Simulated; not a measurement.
# A test for a periodic distortion in a T-VSe2 monolayer in a cell of 4 units, part 3 of 3

Aim: test whether a periodic distortion survives relaxation in a T-VSe2 monolayer in a cell of 4 units, and see what it does to the bands.

DFT, PBE, plane-wave PAW, default files, scalar-relativistic.

So far, work function, upper face (eV): step 2 (the plain sheet) 5.05; step 3 (relaxation) 4.98.

### 4. Effective bands (continued)

A(k,E), total, spin dn over k along the path and E. Zero: Fermi level.

Ten even steps from '_' (0.07 eV⁻¹) to '@' (5.10 eV⁻¹), each cell a mean:
```
....::::----::....______________......::::------------::....
========------==--::..______..::==++****==--::::::--==++++==
@@%%++==--::::==++**++--..::++**++==----------------====##@@
--==++++====----::::==****##++--......__..............--==--
__....::==--::......::--**++::....__________________::--..__
________..::--------==++%%**==--::..______________..--..____
____________........::**####==------..__________..::..______
____________________--==::--++::..::----::......::..________
__________________..==::__..----::....::--------..__________
________________..----______::::--::........::..____________
______________..--::::______......----::::::::::____________
____________..--::--..________::::..::::--------..__________
__________..--::--++::______..====--::....____..::__________
________..--::--++----::....----::::--::________....________
________::::::==--..::--====::..==..::--::..____....________
____..::::::++==------==%%++----++==----==----::::==::______
..::--::::++==::::::::==++++::..::--::--==++****++++++--::..
****==::====....::__::::..::--..__::____..::----====++******
----++**++..__::__..--..____::::__....____....::::==++==----
::--==**--__..::..--..________::......____::------==++==--::
--::::==--::::..::..____________::......::::........::--::--
__..--....::..::::______________..::::--::____________::..__
```
Columns: k along the path (Å⁻¹) from 0 to 2.95; rows upwards: E (eV) from -3.7 to 1.71.

Peaks of A(k,E) at the labelled points: for each region the eleven nearest the zero at most, each over 6 % of that point's highest, and the highest may be left out; weight and spread sum the levels within three half widths or 0.3 eV, so near peaks share levels. Peaks of the spectral function:

```csv
point,weight on,E (eV),A (1/eV),weight near the peak,rms spread of levels (eV)
K,total,-3.28,4.786,2,0.001
K,total,-2.7,7.966,4,0.049
K,total,0.48,5.863,3,0.064
K,total,1.14,6.744,3,0.007
Γ,total,-2.16,7.74,6,0.153
Γ,total,-0.44,5.671,3,0.083
Γ,total,0.28,6.39,3,0.071
Γ,total,0.78,8.771,5,0.16
M,total,-3.16,3.756,2,0.078
M,total,-2.34,6.03,4,0.133
M,total,-1.02,6.596,3,0.015
M,total,-0.42,2.694,1,0
M,total,0.4,2.629,2,0.224
M,total,0.86,3.005,2,0.138
M,total,1.1,2.96,2,0.138
M,total,1.6,2.455,1,0
```

The DOS has structure finer than the step of the table below, so its rows give means over 0.5 eV, whole bins alone (the curve runs from -16.2 to 1.88 eV). Peaks (eV: height): total -12.53: 19.3, -4.53: 15.9, -2.33: 19.2, 0.68: 17.4; Se 4p -4.62: 12.7, -3.23: 9.03, -2.33: 12.5, 0.88: 4.80; V 3d -2.33: 6.00, -0.33: 5.92, 0.68: 12.5; Se 4s -12.53: 17.7; V 4s -14.12: 0.734, -4.92: 0.514, 0.78: 0.199, 1.48: 0.171.

* holds the states left over by the projection beside any projected weight of its own. DOS against E, zero at the Fermi level; means over each step; values in states/eV/cell:

| E (eV) | total | Se 4p | V 3d | Se 4s | V 4s | V 4p* |
| --- | --- | --- | --- | --- | --- | --- |
| -15.0 | 9.4e-5 | 0 | 0 | 6.0e-5 | 3.3e-5 | 0 |
| -14.5 | 0.583 | 0.00876 | 2.4e-4 | 0.376 | 0.197 | 3.9e-4 |
| -14.0 | 2.41 | 0.0680 | 0.00305 | 1.64 | 0.694 | 0.00501 |
| -13.5 | 4.45 | 0.151 | 0.0400 | 3.64 | 0.589 | 0.0197 |
| -13.0 | 9.57 | 0.298 | 0.345 | 8.42 | 0.453 | 0.0399 |
| -12.5 | 14.3 | 0.216 | 0.789 | 13.1 | 0.190 | 0.0461 |
| -12.0 | 0.636 | 0.00665 | 0.0353 | 0.589 | 0.00195 | 0.00210 |
| -11.5 | 0 | 0 | 0 | 0 | 0 | 0 |
| -11.0 | 0 | 0 | 0 | 0 | 0 | 0 |
| -10.5 | 0 | 0 | 0 | 0 | 0 | 0 |
| -10.0 | 0 | 0 | 0 | 0 | 0 | 0 |
| -9.5 | 0 | 0 | 0 | 0 | 0 | 0 |
| -9.0 | 0 | 0 | 0 | 0 | 0 | 0 |
| -8.5 | 0 | 0 | 0 | 0 | 0 | 0 |
| -8.0 | 0 | 0 | 0 | 0 | 0 | 0 |
| -7.5 | 0 | 0 | 0 | 0 | 0 | 0 |
| -7.0 | 0 | 0 | 0 | 0 | 0 | 0 |
| -6.5 | 0 | 0 | 0 | 0 | 1.5e-6 | 0 |
| -6.0 | 0.429 | 0.309 | 0.0665 | 0.00359 | 0.0459 | 0.00361 |
| -5.5 | 3.29 | 2.38 | 0.500 | 0.0573 | 0.317 | 0.0329 |
| -5.0 | 7.13 | 5.36 | 0.961 | 0.240 | 0.464 | 0.104 |
| -4.5 | 13.3 | 10.4 | 1.75 | 0.388 | 0.415 | 0.273 |
| -4.0 | 6.26 | 4.50 | 1.20 | 0.208 | 0.231 | 0.114 |
| -3.5 | 9.68 | 6.74 | 2.52 | 0.139 | 0.0927 | 0.187 |
| -3.0 | 12.2 | 8.03 | 3.67 | 0.246 | 0.0898 | 0.167 |
| -2.5 | 16.4 | 10.4 | 5.47 | 0.272 | 0.0840 | 0.230 |
| -2.0 | 11.9 | 8.36 | 3.04 | 0.224 | 0.0570 | 0.211 |
| -1.5 | 8.70 | 6.67 | 1.70 | 0.117 | 0.0321 | 0.180 |
| -1.0 | 5.50 | 3.23 | 2.11 | 0.0350 | 0.0141 | 0.112 |
| -0.5 | 6.27 | 1.52 | 4.59 | 0.0418 | 0.0171 | 0.105 |
| 0.0 | 6.39 | 1.29 | 4.94 | 0.0251 | 0.0212 | 0.114 |
| 0.5 | 14.3 | 3.23 | 10.8 | 0.0384 | 0.0869 | 0.136 |
| 1.0 | 14.4 | 3.99 | 10.1 | 0.0359 | 0.0910 | 0.128 |
| 1.5 | 8.27 | 1.32 | 6.74 | 0.0237 | 0.111 | 0.0727 |

This run's widths, added to any smearing of the DOS itself: Gaussian 0.2 eV, Lorentzian 0.1 eV plus 0.03 an eV of depth. The intensity by binding energy, zero at the Fermi level; values in % of the maximum within 13 eV:

```
binding energy (eV)  21.2 eV  100 eV  1486.7 eV  5414.7 eV
                 -1    0.934    1.21      0.737      0.364
                  0     19.5    40.9       8.89       3.15
                  1     36.1    41.9       27.0       12.1
                  2     70.7    60.4       61.1       29.1
                  3     72.5    69.5       60.5       28.6
                  4     41.0    29.0       38.8       19.4
                  5     40.2    22.9       40.4       20.6
                  6     5.35    3.44       5.40       2.80
                  7     1.04   0.815       1.32      0.828
                  8    0.527   0.527      0.997      0.747
                  9    0.330   0.478       1.12      0.960
                 10    0.228   0.607       1.72       1.61
                 11    0.168    1.24       3.97       3.89
                 12        -    8.01       26.7       26.7
                 13        -    21.7       77.9       77.6
                 14        -    5.30       22.0       21.7
                 15        -    1.01       3.80       3.74
                 16        -   0.417       1.45       1.41
```

Maxima picked by a test of local sharpness, so broad peaks and shoulders can be missing; peaks within 0.45 eV of a curve's cut are left out. Valence peaks, by row:

```csv
photon energy (eV),binding energy (eV),height (% of the maximum within 13 eV),main shell,its share (%)
21.2,4.55,71.13,Se 4p,85.59
21.2,2.35,100,Se 4p,68.31
21.2,0.35,41.71,V 3d,74.35
100,12.6,29.85,Se 4s,68.13
100,4.5,38.59,V 3d,75.11
100,2.4,100,V 3d,89.84
100,0.35,89.07,V 3d,98.12
1487,12.6,100,Se 4s,97.26
1487,4.55,70.53,Se 4p,90.12
1487,3.15,61.01,Se 4p,88.06
1487,2.3,81.67,Se 4p,87.99
1487,0.4,18.66,Se 4p,60.62
5415,12.6,100,Se 4s,98.79
5415,4.55,35.31,Se 4p,86.74
5415,3.15,28.94,Se 4p,89.44
5415,2.3,38.08,Se 4p,90.95
```

From the Fermi level. Planar mean, electrostatic potential against z:

z (Å), planar mean, electrostatic potential (eV) and a bar from the least value:
```
      0.0       5.00 ##############################
      0.5       5.00 ##############################
      1.0       5.00 ##############################
      1.5       5.00 ##############################
      2.0       5.00 ##############################
      2.5       5.00 ##############################
      3.0       5.00 ##############################
      3.5       5.00 ##############################
      4.0       5.00 ##############################
      4.5       4.99 ##############################
      5.0       4.96 ##############################
      5.5       4.85 ##############################
      6.0       4.31 ############################
      6.5       1.80 #######################
      7.0      -3.37 ############
      7.5      -4.65 #########
      8.0      -5.19 ########
      8.5      -6.78 ####
      9.0      -8.61 
      9.5      -7.02 ###
     10.0      -5.22 #######
     10.5      -4.71 #########
     11.0      -3.59 ###########
     11.5       1.27 ######################
     12.0       4.23 ############################
     12.5       4.82 ##############################
     13.0       4.96 ##############################
     13.5       4.99 ##############################
     14.0       5.00 ##############################
     14.5       5.00 ##############################
     15.0       5.00 ##############################
     15.5       5.00 ##############################
     16.0       5.00 ##############################
     16.5       5.00 ##############################
     17.0       5.00 ##############################
     17.5       5.00 ##############################
```

The intensity has structure finer than the step of the table below, so its rows give means over 1 eV, whole bins alone (the curve runs from -16.2 to 1.38 eV). Peaks (eV: height): Se K-beta valence -2.7: 100.0; Se K-beta valence, E along x -2.8: 90.7; Se K-beta valence, E along y -2.8: 90.7; Se K-beta valence, E along z -2.7: 119; Se L3-N1 -12.7: 99.8.

Shapes are the site's partial DOS without matrix elements, which overweights lines from ligand s bands. Table of intensity by emission energy less the core level's binding energy, zero at the Fermi level; means over each step; values in % of the unpolarised maximum:

```csv
emission energy less the core level's binding energy (eV),Se K-beta valence,"Se K-beta valence, E along x","Se K-beta valence, E along y","Se K-beta valence, E along z",Se L3-N1,V L-alpha
-15,2.44,2.48,2.48,2.35,18.4,0.449
-14,3.29,3.40,3.40,3.07,49.4,1.58
-13,4.09,4.24,4.24,3.78,92.3,6.73
-12,4.41,4.50,4.50,4.23,65.8,4.96
-11,4.88,4.92,4.92,4.79,21.8,1.02
-10,6.08,6.13,6.13,5.98,8.78,0.599
-9,8.37,8.50,8.50,8.10,4.77,0.631
-8,12.7,13.0,13.0,11.9,3.11,0.865
-7,21.6,22.7,22.7,19.5,2.43,1.63
-6,40.5,42.8,42.8,35.9,2.75,7.05
-5,68.6,70.3,70.3,65.2,4.55,24.8
-4,89.2,85.4,85.4,96.9,5.06,43.6
-3,98.7,90.0,90.0,116,4.77,83.9
-2,91.4,83.1,83.1,108,4.02,78.2
-1,64.1,59.8,59.8,72.7,2.23,64.3
0,36.3,34.5,34.5,39.8,1.15,52.6
```

Window up to 1.9 eV. Shell moments, by row:

```csv
element,shell,occupied states an atom,centre of occupied part (eV),rms width of occupied part (eV),centre up to the window's top (eV),rms width up to the window's top (eV)
Se,4s,1.858,-12.25,2.442,-12.18,2.623
Se,4p,4.334,-3.188,1.678,-2.675,2.081
V,4s,0.4992,-9.251,4.677,-8.504,5.237
V,4p*,0.2359,-3.422,2.768,-2.52,3.055
V,3d,3.885,-2.658,2.461,-0.8613,2.504
```

The spectra weight each projected shell by its atomic cross section (Dirac–Hartree–Slater) and angular factor, for linear light with the analyser at 54.7° from the polarisation. Broadening, on top of any smearing of the DOS itself: a Gaussian of 0.2 eV and a Lorentzian of 0.1 eV plus 0.03 times the binding energy (full widths), Fermi edge at 20 K. Each atom is damped by exp[−depth/(λ cos θ)], θ = 30° from the normal, λ from the universal curve. Curves are cut 10 eV under the photon energy, above any shell that the free atom's threshold puts out of reach, or at the lower edge of the window: 11.2 eV at 21.2 eV, 16.2 eV at 100 eV, 16.2 eV at 1486.7 eV and 16.2 eV at 5414.7 eV. A star in tables and legends marks shells that hold the states left over by the projection (1.1 % of the filled ones), a stand-in for orbitals that the files don't project on. Dipole terms alone, which is rough above 3 keV; no background, satellites or final-state effects.

Share of each shell in the spectrum's area (%), by photon energy:

| shell | 21.2 eV | 100 eV | 1486.7 eV | 5414.7 eV |
| --- | --- | --- | --- | --- |
| Se 4s | 0.0 | 9.7 | 37.5 | 57.3 |
| Se 4p | 70.4 | 9.4 | 56.1 | 40.7 |
| V 3d | 29.5 | 80.4 | 5.0 | 0.5 |

States with weight above 0.08 nearest the zero at K of the zone, within the window kept, -4.0 to 1.7 eV (levels that the program groups as degenerate share a row):

```csv
E (eV),"weight, total",spin
-3.29,1.00,down
-2.75,2.00,up
-2.65,1.00,down
-2.65,1.00,down
0.36,1.00,up
0.50,1.00,up
0.50,1.00,up
1.13,1.00,down
1.15,1.00,down
1.15,1.00,down
```

States with weight above 0.08 nearest the zero at Γ of the zone, within the window kept, -4.0 to 1.7 eV (levels that the program groups as degenerate share a row):

```
E (eV)  weight, total  spin
 -0.46           1.00    up
 -0.46           1.00    up
 -0.28           1.00    up
  0.25           1.00  down
  0.25           1.00  down
  0.40           1.00  down
  0.76           1.00  down
  0.76           1.00  down
  0.82           1.00    up
  0.82           1.00    up
```

The largest force component on a free atom is 0.005 eV/Å, so the atoms are at rest for these settings too. At the Fermi level the DOS is 5.80 states/eV a cell, and on the broadened curves V 3d holds 76 % of the total there.

### 5. What came out

```
least gap of the main run, on its meshes and path                                                       : under 0.05 eV or none
weight of the stored levels near the edges (6 eV each way at most) held by levels of under half a state : 3 %, in 1.5 levels a point
work function, upper face                                                                               : 5.00 eV
strongest listed peak within 13 eV of the zero, at 1486.7 eV                                            : 12.6 eV binding, mostly Se 4s
strongest listed peak within 13 eV of the zero, at 21.2 eV                                              : 2.4 eV binding, mostly Se 4p
V 3d centre of the filled part                                                                          : -2.66 eV (3.9 states an atom)
DOS at the Fermi level, a formula unit's cell                                                           : 1.45 against 1.47 states/eV in the plain cell (other meshes)
```

In a T-VSe2 monolayer in a cell of 4 units, 90 % of the unfolded weight of the stored levels near the edges (6 eV each way at most) lies in levels of weight 0.8 or more, which follow one band of the small cell, and 3 % in levels under 0.5 (counting the strongest levels, 40 or so a point); close or degenerate levels can share a band's weight without a visible splitting, and the cell has no clear gap on its mesh. The gain in energy isn't known, since no plain cell was relaxed on a matching mesh. After relaxation the atoms stand up to 0.00 Å off the plain lattice's sites, so the start's displacements died away: from this one start no distortion of this period was found. At 21.2 eV the valence spectrum has its highest listed peaks within 10.8 eV at 0.3 eV (V 3d), 2.4 eV (Se 4p) and 4.5 eV (Se 4p). At 1486.7 eV the valence spectrum has its highest listed peaks within 13 eV at 2.3 eV (Se 4p), 3.1 eV (Se 4p), 4.5 eV (Se 4p) and 12.6 eV (Se 4s). The shell named is the one with most of the intensity, cross sections included, not always the one with most states there. In the main run, from 1486.7 eV towards hard X-rays the Se 4s share grows by 20 points, as its cross section falls more slowly with photon energy than those of the shells it gains on. The state is magnetic, reached from one typed start. Point labels of the unfolded spectra are those of the small cell's ideal zone; band tables of other cells use their own zones, and a strained cell shifts the points a little. In an ordered cell, fractional weights come from the new period, which folds the small cell's bands onto each other and mixes them.

Measured cost of the runs behind these results (PBE, spin-polarised, VSe2, cutoff 420 eV), all on 8 threads of Arm Neoverse V1, shared host:

| run | atoms | k-mesh | wall time |
| --- | --- | --- | --- |
| SCF, bands and DOS | 3 | 18×18×1 | 7.1 s |
| relaxation of atoms | 12 | 6×6×1 | 4 min |
| SCF, states at listed k-points, fields at the nuclei and DOS | 12 | 12×12×1 | 7.1 min |

[Logs are printed without paths, hosts, clocks, repeated set-up lines and the standing remarks that a program may print on its own settings, such as how far it seeks lower states.]

[Hosts, paths, dates, database ids (printed as entryN), source tags and the programs' standing remarks are cut or masked in the printed files.]

[Maps of the electrostatic potential energy from the program leave out the sawtooth potential of an applied field or a dipole correction, so their vacuum need not be flat; work functions include it.]
